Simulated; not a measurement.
## ZnSe (F-43m): how ε∞ follows the gap

The empty bands of ZnSe (F-43m) are shifted up rigidly by Δ, and ε∞ is computed for each shift.

Cell: a, b, c = 4.008, 4.008, 4.008 Å (primitive vectors), 2 atoms.

Method: PBE, independent particles, k-mesh 8×8×8 with interpolation inside its cells, Gaussian parameter 0.1 eV.

Launch of the response step: `dft run input.yaml --threads 4 --pin off --max-ram 8192MiB --backend cpu --events-out ev --progress --plain --runs-dir out`. The series took 32 s in all, on 4 threads of Arm Neoverse V2, with other jobs on the host.

| Δ (eV) | ε∞ |
| --- | --- |
| 0.00 | 7.655 |
| 0.40 | 7.134 |
| 0.80 | 6.702 |
| 1.20 | ? |
| 1.60 | 6.020 |
| 2.00 | 5.744 |

With one effective transition at E₀ and fixed dipole strength, ε∞ − 1 = A/(E₀ + Δ), so 1/(ε∞ − 1) is linear in Δ.

Working, on the rows shown:

| x = Δ (eV) | y = 1/(ε∞ − 1) |
| --- | --- |
| 0 | 0.150263 |
| 0.4 | 0.163026 |
| 0.8 | 0.175377 |
| 1.6 | 0.199203 |
| 2 | 0.210793 |

Means: x̄ = 0.96, ȳ = 0.17973. Σ(x − x̄)(y − ȳ) = 0.08311, Σ(x − x̄)² = 2.752. Slope = 0.08311 / 2.752 = 0.0302; intercept = ȳ − slope · x̄ = 0.15074. Turned back into ε∞, the line misses the rows shown by at most 0.021.

Question: Predict the last column of the withheld row from the fit.

Answer: At x = 1.2 the line gives y = 0.18698, that is 6.348. The run gave 6.336, so the interpolation is off by 0.012, 0.6 % of the range in the table.

Refitted with all rows, the slope is 0.03023 and the intercept 0.15078. These give E₀ = intercept/slope = 5.0 eV, far above the least direct gap of 1.29 eV: most of the screening comes from transitions well over the edge. Over the first step ε∞ falls by 17 % per eV. Excitons are left out and so are local fields; PBE gaps are as a rule too small. Spin-orbit coupling is left out.
